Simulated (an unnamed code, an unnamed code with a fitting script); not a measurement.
# Volume and stiffness of LaBr3 (P6_3/m) on a ladder of methods

Wanted: volume and stiffness of LaBr3 (P6_3/m), rung by rung, with cost.

Method: density functionals and EXX+RPA, plane waves, in the unnamed code.

### Step 1. Starting point

It takes space group P6_3/m (No. 176, hexagonal). The conventional cell has a = 7.965 Å, b = 7.965 Å, c = 4.512 Å, α = 90.00°, β = 90.00°, γ = 120.00°. Nearest to La lie 9 Br at 3.10 to 3.16 Å. Nearest to Br lie 3 La at 3.10 to 3.16 Å. Farther neighbours and most contacts between anions are not listed.

Geometry: measured (diffraction), cell scaled evenly, ions relaxed with r2SCAN. The runs that relaxed it are not among those shown. The program's search for lower electronic states was switched off, so nothing shows that the state found is the lowest. Spin-orbit coupling is left out unless a step names it.

### Step 2. Energy LDA

This step: DFT, LDA, plane waves, PAW.

File input.yaml:

```yaml
crystal:
  lattice:
    - [7.9648, 0.0, 0.0]
    - [-3.9824, 6.8977191361, 0.0]
    - [0.0, 0.0, 4.5119]
  atoms:
    - { symbol: La, position: [0.3333333333, 0.6666666667, 0.25] }
    - { symbol: La, position: [0.6666666667, 0.3333333333, 0.75] }
    - { symbol: Br, position: [0.3842954537, 0.2982892572, 0.25] }
    - { symbol: Br, position: [0.0860061966, 0.3842954537, 0.75] }
    - { symbol: Br, position: [0.7017107428, 0.0860061966, 0.25] }
    - { symbol: Br, position: [0.6157045463, 0.7017107428, 0.75] }
    - { symbol: Br, position: [0.9139938034, 0.6157045463, 0.25] }
    - { symbol: Br, position: [0.2982892572, 0.9139938034, 0.75] }
kpoints:
  mp_grid: { grid: [6, 6, 6] }
hamiltonian:
  xc: lda
  pseudopotentials: { kind: paw, source: dft }
scf:
  occupations: { method: fixed }
  n_extra_bands: 6
  lower_state_search: "off"
  convergence: { dr2_threshold: 1.0e-09 }
output:
  eigenvalues: true
```

Run with:

```bash
$ dft run input.yaml --threads 4 --pin off --max-ram 18432MiB --backend cpu --events-out ev --progress --plain --runs-dir out
```

Numbers of over 12 decimals in the logs are rounded to 6 here.

The program printed:

```text
scf.n_extra_bands = 6 over 62 filled bands (N_el = 124.0): the run solves 68 bands
Engine: dft, aarch64-unknown-linux-gnu
Pseudopotentials: kind: paw
Pseudopotential: La, paw, valence charge 11, recommended cutoff 600 eV (normal), La.paw
Pseudopotential: Br, paw, valence charge 17, recommended cutoff 680 eV (normal), Br.paw
Functional definition: SPW92
  exchange = slater_x
  correlation = pw_c
Crystal: 8 atoms, lattice volume = 247.879 Å³
Basis set: ecut = 680 eV, 9991 PW (Γ)
Bands: 68, of which v1, the nominal top of the filled ones, is band 62 counted from 1 (61 counted from 0)
Symmetry: 12 space group operations
Space group: P63/m (ITA 176), of the structure as read, at distance tolerance 6.3e-5 Å
k-points: 32 of 216
Non-local potential: La, projectors of the file, l = 0: 3, l = 1: 3, l = 2: 2, l = 3: 3
Non-local potential: Br, projectors of the file, l = 0: 2, l = 1: 2, l = 2: 3, l = 3: 1
PAW form: soft (Blöchl's): semilocal exchange-correlation on the pseudo side does not see the compensation charge
PAW frozen core: La, regenerated for the run's functional, and the local potential with it (the file was generated under x = pbe(κ = 0.804, μ = 0.219515), c = pbe(β = 0.066725))
PAW frozen core: Br, regenerated for the run's functional, and the local potential with it (the file was generated under x = pbe(κ = 0.804, μ = 0.219515), c = pbe(β = 0.066725))
PAW one-centre angular grid: La, 590 points (default); XC on 64 Gauss nodes
PAW one-centre angular grid: Br, 590 points (default); XC on 64 Gauss nodes
Initial density: superposition of atomic densities (chi_scale 0.1, normalization cell, long waves kept (reshape's long-wave potential 0.07 eV rms))
Initial wavefunctions: pseudopotential atomic-orbital guess
Functional: x = slater, c = lda
SCF iter   1: F=—  HF=-48533.671218 eV  |F-HF|=—  |Δ(HF+E_count)|=         —  Δρ=4.65e-1  dr2=1.31e3  ethr=3.10e-3  ⟨swp⟩=4.4  Hψ=7760  notcnv=0  defer=73
preconditioner: auto → Resta (q_TF=auto, 2.431 Å⁻¹)  ε∞=9.8  [insulator: Δε(μ)=0.006 eV  Ē_g=6.174 eV  n_scr=68 (ndim 8)  ℏωp=18.3 eV  f_vac=0.102  ε∞_Penn≈9.8]
SCF iter   2: F=—  HF=-48706.846490 eV  |F-HF|=—  |Δ(HF+E_count)|=    1.73e2  Δρ=2.30e-1  dr2=2.07e2  ethr=3.10e-3  ⟨swp⟩=11.0  Hψ=10981  notcnv=0  defer=128
SCF iter   3: F=—  HF=-48583.262372 eV  |F-HF|=—  |Δ(HF+E_count)|=    1.24e2  Δρ=1.45e-1  dr2=8.51e1  ethr=3.10e-3  ⟨swp⟩=6.2  Hψ=6397  notcnv=0  defer=106
SCF iter   4: F=—  HF=-48506.905829 eV  |F-HF|=—  |Δ(HF+E_count)|=    7.64e1  Δρ=3.68e-2  dr2=8.02e0  ethr=3.10e-3  ⟨swp⟩=7.7  Hψ=5887  notcnv=0  defer=115
SCF iter   5: F=—  HF=-48504.431940 eV  |F-HF|=—  |Δ(HF+E_count)|=    2.47e0  Δρ=2.66e-2  dr2=4.09e0  ethr=3.10e-3  ⟨swp⟩=3.5  Hψ=3959  notcnv=0  defer=109
SCF iter   6: F=—  HF=-48502.339742 eV  |F-HF|=—  |Δ(HF+E_count)|=    2.09e0  Δρ=1.38e-2  dr2=1.04e0  ethr=3.10e-3  ⟨swp⟩=5.1  Hψ=4392  notcnv=0  defer=90
SCF iter   7: F=—  HF=-48501.849314 eV  |F-HF|=—  |Δ(HF+E_count)|=   4.90e-1  Δρ=6.51e-3  dr2=2.24e-1  ethr=8.39e-4  ⟨swp⟩=7.2  Hψ=6303  notcnv=0  defer=116
SCF iter   8: F=—  HF=-48501.734417 eV  |F-HF|=—  |Δ(HF+E_count)|=   1.15e-1  Δρ=2.03e-3  dr2=2.66e-2  ethr=1.80e-4  ⟨swp⟩=6.8  Hψ=4806  notcnv=0  defer=127
SCF iter   9: F=—  HF=-48501.759028 eV  |F-HF|=—  |Δ(HF+E_count)|=   2.46e-2  Δρ=3.70e-3  dr2=7.81e-2  ethr=2.15e-5  ⟨swp⟩=5.6  Hψ=4072  notcnv=0  defer=137  recentre
SCF iter  10: F=—  HF=-48501.723892 eV  |F-HF|=—  |Δ(HF+E_count)|=   3.51e-2  Δρ=3.61e-4  dr2=6.90e-4  ethr=2.15e-5  ⟨swp⟩=7.0  Hψ=3902  notcnv=0  defer=132
SCF iter  11: F=—  HF=-48501.723588 eV  |F-HF|=—  |Δ(HF+E_count)|=   3.04e-4  Δρ=4.54e-5  dr2=1.68e-5  ethr=5.56e-7  ⟨swp⟩=3.2  Hψ=3548  notcnv=0  defer=128
SCF iter  12: F=—  HF=-48501.723622 eV  |F-HF|=—  |Δ(HF+E_count)|=   3.42e-5  Δρ=2.45e-5  dr2=7.07e-6  ethr=1.35e-8  ⟨swp⟩=2.3  Hψ=2859  notcnv=0  defer=124
SCF iter  13: F=—  HF=-48501.723445 eV  |F-HF|=—  |Δ(HF+E_count)|=   1.77e-4  Δρ=2.56e-5  dr2=5.17e-6  ethr=5.70e-9  ⟨swp⟩=2.0  Hψ=3215  notcnv=0  defer=117
SCF iter  14: F=—  HF=-48501.723443 eV  |F-HF|=—  |Δ(HF+E_count)|=   1.62e-6  Δρ=3.24e-6  dr2=4.46e-8  ethr=4.17e-9  ⟨swp⟩=2.1  Hψ=3202  notcnv=0  defer=116
SCF iter  15: F=—  HF=-48501.723443 eV  |F-HF|=—  |Δ(HF+E_count)|=   3.49e-9  Δρ=6.62e-7  dr2=1.96e-9  ethr=3.60e-11  ⟨swp⟩=2.8  Hψ=3291  notcnv=0  defer=116
SCF iter  16: F=-48501.723443 eV  HF=-48501.723443 eV  |F-HF|=2.47e-10  |Δ(HF+E_count)|=  6.69e-10  Δρ=2.06e-7  dr2=2.23e-10  ethr=1.00e-12  ⟨swp⟩=15.0  Hψ=10389  notcnv=0
SCF 1 converged in 16 iterations: F = -48501.723443 eV  dr2 = 2.23e-10
[...]
SCF converged after 16 iterations
Free energy (F): -48501.723443 eV
Harris-Foulkes:  -48501.723443 eV  (|F-HF|=2.47e-10)
Internal energy: -48501.723443 eV  (E = F + TS)
E sigma→0 (E₀):  -48501.723443 eV
Fermi energy:    6.058809 eV
--- Per-component energies (eV) ---
  E_band       = -3340.924431
  E_kinetic    = 1714.316788
  E_local      = -20138.937034  (includes V_loc(G=0)·N_el)
  E_nonlocal   = -4371.858335
  E_hartree    = 7566.654755
  E_xc         = -1272.249648
  E_vxc        = -1165.331027  (∫ρ·V_xc dr)
  E_paw        = -19590.727024  (= ΣΔE_a)
  E_vpaw       = 5487.578249  (= ΣTr[D̂ρ^β])
  E_aug_tail   = -0.001074  (compensation charges beyond the density's cutoff)
  E_ewald      = -12423.528704
  E_core_change = 14.606833  (= ΣΔE_core)
  E_smearing   = -0.000000  (= −TS)
  E_closure    = 0.000000  (closes the sum)
  Σ components = -48501.723443   (vs F -48501.723443, Δ=0.00e0)
--- Band table (eV; the first three rows and the last of 32) ---
  k-point 0: bands = [... 58 lower, 5.4670, 5.9765, 6.0588, 6.0588, 9.0648, 9.1279, 9.1279, 9.1463, ... 2 higher]
  k-point 1: bands = [... 58 lower, 5.4286, 5.5246, 5.8736, 5.8736, 9.0644, 9.1194, 9.1621, 9.1621, ... 2 higher]
  k-point 2: bands = [... 58 lower, 5.3010, 5.3010, 5.6182, 5.6182, 9.0479, 9.0642, 9.1941, 9.1941, ... 2 higher]
  k-point 31: bands = [... 58 lower, 5.6795, 5.6795, 5.6833, 5.6833, 9.1001, 9.1001, 9.1635, 9.1635, ... 2 higher]
```

Run time: 45 s. Hardware: 4 threads of Arm Neoverse V1, shared host; peak memory 1.5 GiB; 2.8 min of CPU time.

Reading the cycles: dr2 is the Hartree energy of the density residual (eV), the measure of convergence; HF is the Harris–Foulkes estimate of the energy, which meets the free energy F at convergence.

Total energy -48501.7234 eV.

### Step 3. Energy r2SCAN

The meta-GGA depends on the orbitals through the kinetic-energy density, which usually opens the gap somewhat.

This step: DFT, r2SCAN, plane waves, PAW.

input.yaml, as its differences from that of step 2:

```diff
@@ -17,3 +17,3 @@
 hamiltonian:
-  xc: lda
+  xc: r2scan
   pseudopotentials: { kind: paw, source: dft }
```

The program printed:

```text
[...]
Crystal: 8 atoms, lattice volume = 247.879 Å³
Basis set: ecut = 680 eV, 9991 PW (Γ), exchange–correlation on 288×288×160 points (64 copies of the dense FFT grid, shifted against one another)
Bands: 68, of which v1, the nominal top of the filled ones, is band 62 counted from 1 (61 counted from 0)
Symmetry: 12 space group operations
[...]
k-points: 32 of 216
[...]
--- Band table (eV; the first three rows and the last of 32) ---
  k-point 0: bands = [... 58 lower, 5.4451, 5.9031, 5.9978, 5.9978, 9.6376, 9.7253, 9.7253, 9.7301, ... 2 higher]
  k-point 1: bands = [... 58 lower, 5.3983, 5.4904, 5.8175, 5.8175, 9.6430, 9.7075, 9.7552, 9.7552, ... 2 higher]
  k-point 2: bands = [... 58 lower, 5.2406, 5.2406, 5.5603, 5.5603, 9.6385, 9.6578, 9.7795, 9.7795, ... 2 higher]
  k-point 31: bands = [... 58 lower, 5.6239, 5.6239, 5.6305, 5.6305, 9.6905, 9.6905, 9.7584, 9.7584, ... 2 higher]
[key lines of the parts left out:]
SCF converged after 13 iterations
Free energy (F): -49484.147871 eV
Fermi energy:    5.997828 eV
```

Run time: 49 s. Hardware: 4 threads; peak memory 2.3 GiB.

Total energy -49484.1479 eV.

### Step 4. Energy r2SCAN+rVV10

This step: DFT, r2SCAN with rVV10, plane waves, PAW.

input.yaml, as its differences from that of step 3:

```diff
@@ -19,2 +19,3 @@
   pseudopotentials: { kind: paw, source: dft }
+  dispersion: rvv10
 scf:
```

The program printed:

```text
[...]
Crystal: 8 atoms, lattice volume = 247.879 Å³
Basis set: ecut = 680 eV, 9991 PW (Γ), exchange–correlation on 320×320×180 points (64 copies of the dense FFT grid, shifted against one another)
Bands: 68, of which v1, the nominal top of the filled ones, is band 62 counted from 1 (61 counted from 0)
Symmetry: 12 space group operations
[...]
k-points: 32 of 216
[...]
--- Band table (eV; the first three rows and the last of 32) ---
  k-point 0: bands = [... 58 lower, 5.4294, 5.8926, 5.9858, 5.9858, 9.6231, 9.7266, 9.7266, 9.7314, ... 2 higher]
  k-point 1: bands = [... 58 lower, 5.3821, 5.4742, 5.8045, 5.8045, 9.6337, 9.7086, 9.7565, 9.7565, ... 2 higher]
  k-point 2: bands = [... 58 lower, 5.2268, 5.2268, 5.5468, 5.5468, 9.6357, 9.6584, 9.7814, 9.7814, ... 2 higher]
  k-point 31: bands = [... 58 lower, 5.6112, 5.6112, 5.6164, 5.6164, 9.6923, 9.6923, 9.7610, 9.7610, ... 2 higher]
[key lines of the parts left out:]
SCF converged after 13 iterations
Free energy (F): -49471.598505 eV
Fermi energy:    5.985810 eV
```

Run time: 62 s. Hardware: 4 threads; peak memory 2.7 GiB.

Total energy -49471.5985 eV.

### Step 5. Energy r2SCAN-D4

This step: DFT, r2SCAN with D4 dispersion, plane waves, PAW.

input.yaml, as its differences from that of step 4:

```diff
@@ -19,3 +19,3 @@
   pseudopotentials: { kind: paw, source: dft }
-  dispersion: rvv10
+  dispersion: d4
 scf:
```

The program printed:

```text
[...]
Crystal: 8 atoms, lattice volume = 247.879 Å³
Basis set: ecut = 680 eV, 9991 PW (Γ), exchange–correlation on 288×288×160 points (64 copies of the dense FFT grid, shifted against one another)
Bands: 68, of which v1, the nominal top of the filled ones, is band 62 counted from 1 (61 counted from 0)
Symmetry: 12 space group operations
[...]
k-points: 32 of 216
[...]
--- Band table (eV; the first three rows and the last of 32) ---
  k-point 0: bands = [... 58 lower, 5.4451, 5.9031, 5.9978, 5.9978, 9.6376, 9.7253, 9.7253, 9.7301, ... 2 higher]
  k-point 1: bands = [... 58 lower, 5.3983, 5.4904, 5.8175, 5.8175, 9.6430, 9.7075, 9.7552, 9.7552, ... 2 higher]
  k-point 2: bands = [... 58 lower, 5.2406, 5.2406, 5.5603, 5.5603, 9.6385, 9.6578, 9.7795, 9.7795, ... 2 higher]
  k-point 31: bands = [... 58 lower, 5.6239, 5.6239, 5.6305, 5.6305, 9.6905, 9.6905, 9.7584, 9.7584, ... 2 higher]
[key lines of the parts left out:]
SCF converged after 13 iterations
Free energy (F): -49484.937864 eV
Fermi energy:    5.997828 eV
```

Wall time 48 s (4 threads); peak memory 2.3 GiB; 3 min of CPU time.

Total energy -49484.9379 eV.

### Step 6. Energy RPA

The RPA correlation energy is summed at several response cutoffs, since it converges slowly from above.

This step: EXX+RPA on LDA, plane waves, norm-conserving pseudopotentials.

input.yaml, as its differences from that of step 5:

```diff
@@ -15,10 +15,8 @@
 kpoints:
-  mp_grid: { grid: [6, 6, 6] }
+  mp_grid: { grid: [2, 2, 3] }
 hamiltonian:
-  xc: r2scan
-  pseudopotentials: { kind: paw, source: dft }
-  dispersion: d4
+  xc: lda
+  pseudopotentials: { kind: nc, xc_functional: pbe }
 scf:
   occupations: { method: fixed }
-  n_extra_bands: 6
   lower_state_search: "off"
@@ -26,2 +24,8 @@
 output:
-  eigenvalues: true
+  rpa_energy:
+    ecut_chi_ladder: [156, 182, 208, 234, 260]
+    long_wavelength: optical_limit
+    n_empty_bands: 834
+basis:
+  ecutwfc: 1496.626244
+  xc_grid: 3
```

The program printed:

```text
[...]
Crystal: 8 atoms, lattice volume = 247.879 Å³
Basis set: ecut = 1496.626244 eV, 32543 PW (Γ), exchange–correlation on 324×324×180 points (27 copies of the dense FFT grid, shifted against one another)
Bands: 40, of which v1, the nominal top of the filled ones, is band 32 counted from 1 (31 counted from 0)
Symmetry: 12 space group operations
[...]
k-points: 4 of 12
[...]
SCF iter   1: F=—  HF=-5109.212009 eV  |F-HF|=—  |Δ(HF+E_count)|=         —  Δρ=2.01e-1  dr2=1.99e2  ethr=3.10e-3  ⟨swp⟩=19.8  Hψ=1866  notcnv=0  defer=27
[...]
SCF iter  14: F=-5099.904182 eV  HF=-5099.904182 eV  |F-HF|=3.09e-10  |Δ(HF+E_count)|=   1.04e-9  Δρ=2.63e-7  dr2=3.46e-10  ethr=1.56e-12  ⟨swp⟩=79.2  Hψ=991  notcnv=0
SCF 1 converged in 14 iterations: F = -5099.904182 eV  dr2 = 3.46e-10
NSCF: frozen V_eff on 4 k-points
EXX+RPA screening: q 1/4 (q-point 4)
EXX+RPA screening: q 2/4 (q-point 3)
EXX+RPA screening: q 3/4 (q-point 2)
EXX+RPA screening: q 4/4 (q-point 1)
[...]
SCF converged after 14 iterations
Free energy (F): -5099.904182 eV
[...]
Internal energy: -5099.904182 eV  (E = F + TS)
E sigma→0 (E₀):  -5099.904182 eV
Fermi energy:    4.452297 eV
[...]
--- Band table (eV) ---
  k-point 0: bands = [... 28 lower, 3.8473, 4.3734, 4.4523, 4.4523, 7.5556, 7.6688, 7.6688, 7.6955, ... 4 higher]
  k-point 1: bands = [... 28 lower, 3.6830, 3.6830, 4.0065, 4.0065, 7.5777, 7.6058, 7.7354, 7.7354, ... 4 higher]
  k-point 2: bands = [... 28 lower, 3.8211, 3.8662, 4.1233, 4.4126, 7.6520, 7.6594, 7.6654, 7.7127, ... 4 higher]
  k-point 3: bands = [... 28 lower, 3.8475, 3.9060, 4.1098, 4.3126, 7.6320, 7.6386, 7.7129, 7.7197, ... 4 higher]
--- EXX+RPA: 2×2×3 mesh (4 irreducible q, 30/48 k–q pairs), 866 bands' worth read of 871 solved (the sum completed by the states above those read; Γ's head and wings end at those read), 32 occupied, 12 frequency nodes, the response taken to reach 715.3 eV, pair-density box ratio 4, q→0 included in E_x (Coulomb truncated on the Wigner–Seitz cell) and E_c (k·p head, wings) ---
  smallest occupied→empty transition 3.103e0 eV, smallest direct gap 3.103e0 eV
  indirect gap at most 3.103e0 eV, over 4 k-points of the mesh
  E_x                     =      -601.129721 eV
  E_xc[n_v+n_c], E_xc[n_v] =     -1918.349854, -655.391195 eV (parent functional, the pass's orbitals; any nonlocal part keeps n_c)
  E_c ladder  E_cut^χ (eV)   ⟨N_G⟩      E_cut^sphere (eV)      E_c (eV)
                  156.00     1096.2            155.96        -86.461662
                  182.00     1379.9            181.82        -88.691604
                  208.00     1693.1            208.38        -90.302767
                  234.00     2008.8            233.53        -91.407758
                  260.00     2362.9            260.23        -92.280346
  E_c(E_cut→∞)            =       -97.333330 ± 0.015059 eV  (E_cut^-3/2 fit over 5 rungs)
  S(q), 3 of 3 wave vectors   |q| (1/Å)       S_0(q)   S_0 (bands read)   S_RPA(q)   (top rung; structure_factors; the frequency nodes sum S_0 to within 6.6e-7)
    ( 0.0000,  0.5000,  0.0000)    0.45545     0.066965           0.066844   0.032792
    ( 0.0000,  0.0000,  0.3333)    0.46419     0.071437           0.071310   0.034534
    ( 0.0000,  0.5000,  0.3333)    0.65032     0.124401           0.124148   0.064986
  core–valence xc dropped  : E_EXX =     -3782.684048 eV   E_EXX+RPA =     -3880.017378 eV
  core–valence xc semilocal: E_EXX =     -5045.642707 eV   E_EXX+RPA =     -5142.976037 eV
```

Run time: 29 min. Hardware: 4 threads; peak memory 13 GiB.

Numbers from this step:

```yaml
exact_exchange_energy: -601.1297 eV
rpa_correlation_energy: -97.3333 eV
```

Extrapolated from these cutoffs, the correlation energy is -12.17 eV per atom (fit error 0.00); such a limit moves with the range of cutoffs.

RPA ladder, by row:

```
response cutoff (eV)  mean plane waves  sphere-equivalent cutoff (eV)  correlation energy (eV)
                 156              1096                            156                   -86.46
                 182              1380                          181.8                   -88.69
                 208              1693                          208.4                    -90.3
                 234              2009                          233.5                   -91.41
                 260              2363                          260.2                   -92.28
```

[end of part 1 of 2]

[Paths, hosts, dates, memory and timing lines, banners, echoed tables and standing remarks are left out of the program output.]

[Logs are printed without paths, hosts, clocks, repeated set-up lines and the standing remarks that a program may print on its own settings, such as how far it seeks lower states.]

[Runs of the session that timed out or met a known fault of the program may be left out.]

[Hosts, paths, dates, database ids (printed as entryN), source tags and the programs' standing remarks are cut or masked in the printed files.]
